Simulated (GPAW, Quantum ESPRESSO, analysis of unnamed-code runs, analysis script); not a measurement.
# Calculated records

### Li_i (8-fold void) in Li2O (Fm-3m): levels and formation energies (Quantum ESPRESSO)

The cell holds 82 atoms: 55 Li and 27 O. Cell: a = 9.719 Å, b = 9.719 Å, c = 9.719 Å, α = 60.0°, β = 60.0°, γ = 60.0°. It derives from Li2O (space group Fm-3m). Nearest the centre at fractional (0.167, 0.833, 0.833): Li82 at 0.01 Å, Li26 at 2.12 Å, Li16 at 2.12 Å, Li25 at 2.12 Å, Li20 at 2.12 Å, Li53 at 2.13 Å, Li79 at 2.13 Å, Li22 at 2.13 Å.

```
method                                                                                                     : Quantum ESPRESSO plane-wave DFT, PBEsol, GBRV 1.5 PBEsol potentials; relaxation of all atoms of a defect supercell (and 2 further levels or steps)
program                                                                                                    : Quantum ESPRESSO 7.5 and analysis script
settings of one run                                                                                        : k points one point (1/4, 1/4, 1/4), cutoff 544.228 eV, 168 bands, potential files O: o_pbesol_v1.2.uspp.F.UPF, Li: li_pbesol_v1.4.uspp.F.UPF, valence O: 6.0, Li: 3.0 e, potential kinds O: us, Li: us, pp set GBRV 1.5 PBEsol, ecut scale 0.9, cell from relaxed with Quantum ESPRESSO at this level in an earlier run
cost                                                                                                       : 4 runs, 49 min in all on 4 MPI ranks of Arm Neoverse V1, shared host (the runs of this entry)
notes                                                                                                      : The program’s warnings: the system is metallic, specify occupations. Of the steps between neighbouring charges, (+1/0) (5.17 eV) and (0/−1) (5.64 eV) lie outside the gap. Where such a step puts a carrier into a host band, it costs more at these k-points than at the band edge (no band-filling term is applied), and its value means little; where the carrier stays bound, the too small gap or a large relaxation puts the step outside. Keep in mind: one k-point off the zone centre stands for the whole zone; PBEsol makes the gap too small and tends to spread out bound carriers.
gap of the host                                                                                            : 4.89 eV
formation energy at charge plus 1, Fermi level at the valence top, the exchanged atoms from their elements : -1.48 eV
```

With Quantum ESPRESSO, Li_i (8-fold void) has no stable level inside the gap between charges −1 and +1 (the lowest state changes at (+1/0) 5.17 and (0/−1) 5.64 eV), in a gap of 4.89 eV. The largest correction, 0.341 eV at charge +1, is 0.323 eV from the point charge and 0.017 eV from the shift.

[Logs are printed without paths, hosts, clocks, repeated set-up lines and the standing remarks that a program may print on its own settings, such as how far it seeks lower states.]

[Hosts, paths, dates, database ids (printed as entryN), source tags and the programs' standing remarks are cut or masked in the printed files.]
